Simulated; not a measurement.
# A convergence test on InAgTe2 (I-42d): k mesh of the density

How far can the k mesh of the density be lowered for the gap of InAgTe2 (I-42d)?

Method: DFT, PBE, plane waves, PAW; PAW set soft_1.

## (1) The starting structure

Symmetry: I-42d, No. 122, tetragonal system. The conventional cell has a = 6.467 Å, b = 6.467 Å, c = 12.633 Å, α = 90.00°, β = 90.00°, γ = 90.00°. Nearest to In lie 4 Te at 2.74 Å. Ag has 4 Te at 2.82 Å nearest. Nearest to Te lie 2 In at 2.74 Å and 2 Ag at 2.82 Å. Farther neighbours and most contacts between anions are not listed.

The cell and positions come from the Crystallography Open Database and are kept as given unless a step says otherwise. Spin-orbit coupling is left out unless a step names it.

## (2) k mesh of the density: 2×2×2

Contents of input.yaml:

```yaml
crystal:
  lattice:
    - [-3.2336, 3.2336, 6.31655]
    - [3.2336, -3.2336, 6.31655]
    - [3.2336, 3.2336, -6.31655]
  atoms:
    - { symbol: In, position: [0.5, 0.5, 0.0] }
    - { symbol: In, position: [0.25, 0.75, 0.5] }
    - { symbol: Ag, position: [0.0, 0.0, 0.0] }
    - { symbol: Ag, position: [0.75, 0.25, 0.5] }
    - { symbol: Te, position: [0.375, 0.3868, 0.5118] }
    - { symbol: Te, position: [0.6132, 0.125, 0.9882] }
    - { symbol: Te, position: [0.875, 0.8632, 0.4882] }
    - { symbol: Te, position: [0.1368, 0.625, 0.0118] }
kpoints:
  mp_grid: { grid: [2, 2, 2] }
  band_path:
    path:
      - [0.0, 0.0, 0.0]
      - [0.0, 0.0, 0.5]
      - [0.25, 0.25, 0.25]
      - [0.0, 0.5, 0.0]
      - [0.5, 0.5, -0.5]
      - [0.31551681, 0.68448319, -0.31551681]
      - [-0.31551681, 0.31551681, 0.31551681]
      - [-0.13103361, 0.13103361, 0.5]
    npoints: 1
hamiltonian:
  xc: pbe
  pseudopotentials: { kind: paw, paw: { folder: soft_1 } }
scf:
  occupations: { method: fixed }
  n_extra_bands: 6
output:
  eigenvalues: true
```

Launch:

```bash
$ dft run input.yaml --threads 3 --pin off --max-ram 92160MiB --backend cuda --events-out ev --progress --plain --runs-dir out --devices 1 --max-vram 13GiB
```

Numbers of over 12 decimals in the logs are rounded to 6 here.

Log:

```text
scf.n_extra_bands = 6 over 64 filled bands (N_el = 128.0): the run solves 70 bands
GPUs: using 1 of 1 available (devices: 1).
Engine: dft, x86_64-unknown-linux-gnu
Pseudopotentials: kind: paw
Pseudopotential: In, paw, valence charge 13, recommended cutoff 420 eV (normal), soft_1/In.paw
Pseudopotential: Ag, paw, valence charge 19, recommended cutoff 420 eV (normal), soft_1/Ag.paw
Pseudopotential: Te, paw, valence charge 16, recommended cutoff 420 eV (normal), soft_1/Te.paw
Functional definition: PBE
  parameter kappa = 0.804
  parameter beta = 0.066725
  exchange = pbe_x(kappa = kappa, mu = beta*pi^2/3)
  correlation = pbe_c(beta = beta)
concurrent solve slots: 2 of 3 are kept, ahead of what memory takes: no pass of the eigensolver takes more rounds on 2
device memory: the entry about to start is reckoned to put 4.1 GiB on a device that reports 33.6 GiB free (of which the cap on the GPU budget leaves the run 13.0 GiB)
GPU FFT provider: cuFFT
GPU libraries: cuBLAS 13.8.2, cuFFT 12.4.0, cuSOLVER 12.3.4
Crystal: 8 atoms, lattice volume = 264.188 Å³
Basis set: ecut = 420 eV, 5149 PW (Γ)
Bands: 70, of which v1, the nominal top of the filled ones, is band 64 counted from 1 (63 counted from 0)
Symmetry: 8 space group operations
Space group: I-42d (ITA 122), of the structure as read, at distance tolerance 6.4e-5 Å
k-points: 4 of 8
Non-local potential: In, projectors of the file, l = 0: 2, l = 1: 2, l = 2: 2, l = 3: 1
Non-local potential: Ag, projectors of the file, l = 0: 3, l = 1: 2, l = 2: 2, l = 3: 1
Non-local potential: Te, projectors of the file, l = 0: 2, l = 1: 2, l = 2: 2, l = 3: 1
PAW form: soft (Blöchl's): semilocal exchange-correlation on the pseudo side does not see the compensation charge
PAW one-centre angular grid: In, 590 points (default); XC on 64 Gauss nodes
PAW one-centre angular grid: Ag, 590 points (default); XC on 64 Gauss nodes
PAW one-centre angular grid: Te, 590 points (default); XC on 64 Gauss nodes
Initial density: superposition of atomic densities (chi_scale 0.1, normalization cell, long waves kept (reshape's long-wave potential 0.01 eV rms))
Initial wavefunctions: pseudopotential atomic-orbital guess
GPU buffer pool allocated for 157464 grid points (all kernels)
GPU transforms: local potential and band sums: pruned to the plane-wave sphere, on 54×54×54
Functional: x = pbe(κ = 0.804, μ = 0.219515), c = pbe(β = 0.066725)
SCF iter   1: F=—  HF=-54299.140725 eV  |F-HF|=—  |Δ(HF+E_count)|=         —  Δρ=2.20e-2  dr2=1.18e0  ethr=3.10e-3  ⟨swp⟩=5.0  Hψ=940  notcnv=0  defer=16
preconditioner: auto → Resta (q_TF=auto, 2.418 Å⁻¹)  ε∞=4.7  [insulator: Δε(μ)=0.297 eV  Ē_g=10.093 eV  n_scr=68 (ndim 8)  ℏωp=19.4 eV  f_vac=0.096  ε∞_Penn≈4.7]
SCF iter   2: F=—  HF=-54299.023156 eV  |F-HF|=—  |Δ(HF+E_count)|=   1.18e-1  Δρ=1.19e-2  dr2=3.05e-1  ethr=9.18e-4  ⟨swp⟩=2.0  Hψ=420  notcnv=0  defer=16
SCF iter   3: F=—  HF=-54299.016578 eV  |F-HF|=—  |Δ(HF+E_count)|=   6.58e-3  Δρ=4.86e-3  dr2=6.57e-2  ethr=2.38e-4  ⟨swp⟩=3.0  Hψ=530  notcnv=0  defer=16
SCF iter   4: F=—  HF=-54299.013816 eV  |F-HF|=—  |Δ(HF+E_count)|=   2.76e-3  Δρ=1.10e-3  dr2=6.05e-3  ethr=5.13e-5  ⟨swp⟩=2.0  Hψ=530  notcnv=0  defer=16
SCF iter   5: F=—  HF=-54299.018185 eV  |F-HF|=—  |Δ(HF+E_count)|=   4.37e-3  Δρ=3.61e-4  dr2=6.34e-4  ethr=4.73e-6  ⟨swp⟩=2.2  Hψ=379  notcnv=0  defer=16
SCF iter   6: F=—  HF=-54299.017893 eV  |F-HF|=—  |Δ(HF+E_count)|=   2.92e-4  Δρ=1.20e-4  dr2=4.30e-5  ethr=4.95e-7  ⟨swp⟩=3.0  Hψ=506  notcnv=0  defer=16
SCF iter   7: F=—  HF=-54299.019376 eV  |F-HF|=—  |Δ(HF+E_count)|=   1.48e-3  Δρ=2.92e-5  dr2=2.28e-6  ethr=3.36e-8  ⟨swp⟩=3.0  Hψ=538  notcnv=0  defer=10
SCF iter   8: F=—  HF=-54299.019382 eV  |F-HF|=—  |Δ(HF+E_count)|=   5.79e-6  Δρ=1.05e-5  dr2=2.88e-7  ethr=1.78e-9  ⟨swp⟩=2.0  Hψ=418  notcnv=0  defer=12
SCF iter   9: F=-54299.019383 eV  HF=-54299.019383 eV  |F-HF|=5.54e-8  |Δ(HF+E_count)|=   5.40e-7  Δρ=2.75e-6  dr2=2.65e-8  ethr=7.81e-11  ⟨swp⟩=10.2  Hψ=1277  notcnv=0
SCF 1 converged in 9 iterations: F = -54299.019383 eV  dr2 = 2.65e-8
[...]
device memory: the entry about to start is reckoned to put 4.0 GiB on a device that reports 41.3 GiB free (of which the cap on the GPU budget leaves the run 13.0 GiB)
NSCF: frozen V_eff on 8 k-points
SCF converged after 9 iterations
Free energy (F): -54299.019383 eV
Harris-Foulkes:  -54299.019383 eV  (|F-HF|=5.54e-8)
Internal energy: -54299.019383 eV  (E = F + TS)
E sigma→0 (E₀):  -54299.019383 eV
Fermi energy:    7.667132 eV
--- Per-component energies (eV) ---
  E_band       = -2015.129156
  E_kinetic    = 2065.817119
  E_local      = -16524.949004  (includes V_loc(G=0)·N_el)
  E_nonlocal   = 987.950925
  E_hartree    = 7799.834835
  E_xc         = -1090.401464
  E_vxc        = -984.800980  (∫ρ·V_xc dr)
  E_paw        = -35026.607299  (= ΣΔE_a)
  E_vpaw       = -3158.820777  (= ΣTr[D̂ρ^β])
  E_aug_tail   = 0.001363  (compensation charges beyond the density's cutoff)
  E_ewald      = -12510.665858
  E_smearing   = -0.000000  (= −TS)
  E_closure    = 0.000000  (closes the sum)
  Σ components = -54299.019383   (vs F -54299.019383, Δ=0.00e0)
--- Band table (eV) ---
  k-point 0: bands = [... 60 lower, 5.8558, 7.5637, 7.5637, 7.6671, 8.0742, 9.8389, 9.9686, 11.2646, ... 2 higher]
  k-point 1: bands = [... 60 lower, 6.8072, 6.8072, 7.1460, 7.1460, 8.9404, 8.9404, 10.6128, 10.6128, ... 2 higher]
  k-point 2: bands = [... 60 lower, 5.9831, 6.4130, 6.5637, 7.0948, 9.6763, 10.1146, 10.7634, 11.3397, ... 2 higher]
  k-point 3: bands = [... 60 lower, 6.3688, 6.3688, 6.7398, 6.7398, 9.5917, 9.5917, 9.8865, 9.8865, ... 2 higher]
```

It took 3.9 s on 1 × NVIDIA H100 80GB HBM3 (shared by 6 runs) with 3 threads of AMD EPYC 7R13 (Zen 3), shared host; peak memory 0.94 GiB.

In the SCF lines HF is the Harris–Foulkes energy and dr2 the Hartree energy of the density residual, in eV; the loop may stop once dr2 is under the threshold and the program's other checks hold. Hψ counts applications of the Hamiltonian.

Numbers from this step:

- gap: 0.4070 eV
- valence top at: Γ
- conduction bottom at: Γ
- least direct gap: 0.4070 eV

The gap is direct, at Γ.

## (3) k mesh of the density: 4×4×4

Changes to input.yaml since step 2:

```diff
@@ -15,3 +15,3 @@
 kpoints:
-  mp_grid: { grid: [2, 2, 2] }
+  mp_grid: { grid: [4, 4, 4] }
   band_path:
```

Log:

```text
[...]
GPUs: using 1 of 1 available (devices: 1).
[...]
GPU FFT provider: cuFFT
GPU libraries: cuBLAS 13.8.2, cuFFT 12.4.0, cuSOLVER 12.3.4
Crystal: 8 atoms, lattice volume = 264.188 Å³
Basis set: ecut = 420 eV, 5149 PW (Γ)
Bands: 70, of which v1, the nominal top of the filled ones, is band 64 counted from 1 (63 counted from 0)
[... 1 set-up line as in the run before ...]
[...]
--- Band table (eV; the first three rows and the last of 13) ---
  k-point 0: bands = [... 60 lower, 5.8432, 7.5499, 7.5499, 7.6489, 8.0668, 9.8333, 9.9594, 11.2617, ... 2 higher]
  k-point 1: bands = [... 60 lower, 6.2275, 6.3884, 6.9443, 7.3858, 9.2979, 9.9327, 10.6340, 10.8712, ... 2 higher]
  k-point 2: bands = [... 60 lower, 6.7944, 6.7944, 7.1311, 7.1311, 8.9331, 8.9331, 10.6067, 10.6067, ... 2 higher]
  k-point 12: bands = [... 60 lower, 6.3588, 6.3588, 6.7253, 6.7253, 9.5827, 9.5827, 9.8811, 9.8811, ... 2 higher]
[key lines of the parts left out:]
SCF converged after 9 iterations
Free energy (F): -54299.237822 eV
Fermi energy:    7.648879 eV
```

It took 5.2 s on 1 × NVIDIA H100 80GB HBM3 (shared by 6 runs) with 3 threads; peak memory 0.97 GiB.

Numbers from this step:

| Item | Value |
| --- | --- |
| gap | 0.4179 eV |
| valence top at | Γ |
| conduction bottom at | Γ |
| least direct gap | 0.4179 eV |

The gap is 0.418 eV, +0.011 eV from the run before at this level.

## (4) k mesh of the density: 6×6×6 (the default)

input.yaml, the sections that differ from step 3:

```yaml
kpoints:
  mp_grid: { grid: [6, 6, 6] }
  band_path:
    path:
      - [[0.0, 0.0, 0.0], [0.0, 0.0, 0.5], [0.25, 0.25, 0.25], [0.0, 0.5, 0.0], [0.0, 0.0, 0.0], [0.5, 0.5, -0.5], [0.31551681, 0.68448319, -0.31551681]]
      - [[-0.31551681, 0.31551681, 0.31551681], [0.0, 0.0, 0.0]]
      - [[0.0, 0.0, 0.5], [-0.13103361, 0.13103361, 0.5]]
      - [[0.5, 0.5, -0.13103361], [0.5, 0.5, -0.5]]
    npoints: 10
scf:
  occupations: { method: fermi_dirac, width: 0.02 }
  n_extra_bands: 6
output:
  eigenvalues: true
  write_density: true
  write_potential: true
  elf: true
  volumetric_format: npy
# crystal, hamiltonian: as in step 3
```

Log:

```text
[...]
GPUs: using 1 of 1 available (devices: 1).
[...]
GPU FFT provider: cuFFT
GPU libraries: cuBLAS 13.8.2, cuFFT 12.4.0, cuSOLVER 12.3.4
Crystal: 8 atoms, lattice volume = 264.188 Å³
Basis set: ecut = 420 eV, 5149 PW (Γ)
Bands: 70, of which v1, the nominal top of the filled ones, is band 64 counted from 1 (63 counted from 0)
[... 1 set-up line as in the run before ...]
[...]
--- Band table (eV; the first three rows and the last of 30) ---
  k-point 0: bands = [... 60 lower, 5.8424, 7.5491, 7.5491, 7.6478, 8.0663, 9.8329, 9.9589, 11.2616, ... 2 higher]
  k-point 1: bands = [... 60 lower, 6.0932, 6.3804, 7.2682, 7.4747, 9.0064, 9.9587, 10.6724, 10.9830, ... 2 higher]
  k-point 2: bands = [... 60 lower, 6.3493, 6.4129, 6.8893, 7.2795, 9.3534, 9.6405, 10.5691, 10.7018, ... 2 higher]
  k-point 29: bands = [... 60 lower, 6.3582, 6.3582, 6.7245, 6.7245, 9.5822, 9.5822, 9.8807, 9.8807, ... 2 higher]
[key lines of the parts left out:]
SCF converged after 9 iterations
Free energy (F): -54299.244436 eV
Fermi energy:    7.857388 eV
```

The job ended after 9.8 s (1 × NVIDIA H100 80GB HBM3 (shared by 6 runs) with 3 threads; peak memory 1.2 GiB; 18 s of CPU time).

This step gave:

* gap: 0.4186 eV
* valence top at: Γ
* conduction bottom at: Γ
* least direct gap: 0.4186 eV

The gap is 0.419 eV, +0.001 eV from the run before at this level.

## (5) k mesh of the density: 8×8×8

input.yaml, the sections that differ from step 4:

```yaml
kpoints:
  mp_grid: { grid: [8, 8, 8] }
  band_path:
    path:
      - [0.0, 0.0, 0.0]
      - [0.0, 0.0, 0.5]
      - [0.25, 0.25, 0.25]
      - [0.0, 0.5, 0.0]
      - [0.5, 0.5, -0.5]
      - [0.31551681, 0.68448319, -0.31551681]
      - [-0.31551681, 0.31551681, 0.31551681]
      - [-0.13103361, 0.13103361, 0.5]
    npoints: 1
scf:
  occupations: { method: fixed }
  n_extra_bands: 6
# crystal, hamiltonian, output: as in step 4
```

Log:

```text
[...]
GPUs: using 1 of 1 available (devices: 1).
[...]
GPU FFT provider: cuFFT
GPU libraries: cuBLAS 13.8.2, cuFFT 12.4.0, cuSOLVER 12.3.4
Crystal: 8 atoms, lattice volume = 264.188 Å³
Basis set: ecut = 420 eV, 5149 PW (Γ)
Bands: 70, of which v1, the nominal top of the filled ones, is band 64 counted from 1 (63 counted from 0)
[... 1 set-up line as in the run before ...]
[...]
--- Band table (eV; the first three rows and the last of 59) ---
  k-point 0: bands = [... 60 lower, 5.8423, 7.5490, 7.5490, 7.6476, 8.0663, 9.8328, 9.9588, 11.2616, ... 2 higher]
  k-point 1: bands = [... 60 lower, 6.0203, 6.6838, 7.4235, 7.5071, 8.7841, 9.9354, 10.4256, 11.0498, ... 2 higher]
  k-point 2: bands = [... 60 lower, 6.2266, 6.3875, 6.9432, 7.3849, 9.2975, 9.9322, 10.6336, 10.8706, ... 2 higher]
  k-point 58: bands = [... 60 lower, 6.3581, 6.3581, 6.7244, 6.7244, 9.5822, 9.5822, 9.8806, 9.8806, ... 2 higher]
[key lines of the parts left out:]
SCF converged after 9 iterations
Free energy (F): -54299.245109 eV
Fermi energy:    7.647610 eV
```

The job ended after 11 s (1 × NVIDIA H100 80GB HBM3 (shared by 6 runs) with 3 threads; peak memory 1.3 GiB).

This step gave:

| Item | Value |
| --- | --- |
| gap | 0.4187 eV |
| valence top at | Γ |
| conduction bottom at | Γ |
| least direct gap | 0.4187 eV |

The gap is 0.419 eV, as in the run before at this level.

## (6) The series

Differences are against the last row; a negative gap means that bands overlap, and a run with a band path holds that path's time. Times are wall times on 1 × NVIDIA H100 80GB HBM3 (shared by 6 runs) with 3 threads of AMD EPYC 7R13 (Zen 3), shared host, good to a factor of about two.

```tsv
k mesh of the density	gap (eV)	direct gap (eV)	gap error (eV)	energy error (meV/atom)	irreducible k	time
2×2×2	0.407	0.407	−0.012	+28.2	4	3.9 s
4×4×4	0.418	0.418	−0.001	+0.9	13	5.2 s
6×6×6	0.419	0.419	−0.0001	+0.1	30	9.8 s
8×8×8	0.419	0.419	+0.000	+0.0	59	11 s
```

## (7) Results

```json
{"2×2×2": "0.407 eV", "4×4×4": "0.418 eV", "6×6×6": "0.419 eV", "8×8×8": "0.419 eV"}
```

**Reading.** The gap holds to 0.02 eV from 2×2×2 on, the cheapest setting tried. At 2×2×2 the gap is off by −0.012 eV and the energy by +28 meV/atom. The gap is read over the mesh and added points near the edges, so meshes differ mainly through the density and, for a hybrid, the exchange operator.

[Paths, hosts, dates, memory and timing lines, banners, echoed tables and standing remarks are left out of the program output.]

[Logs are printed without paths, hosts, clocks, repeated set-up lines and the standing remarks that a program may print on its own settings, such as how far it seeks lower states.]

[Runs of the session that timed out or met a known fault of the program may be left out.]

[Cells called generated may have been cut or substituted from an entry of the Crystallography Open Database or the Materials Project.]

[Hosts, paths, dates, database ids (printed as entryN), source tags and the programs' standing remarks are cut or masked in the printed files.]
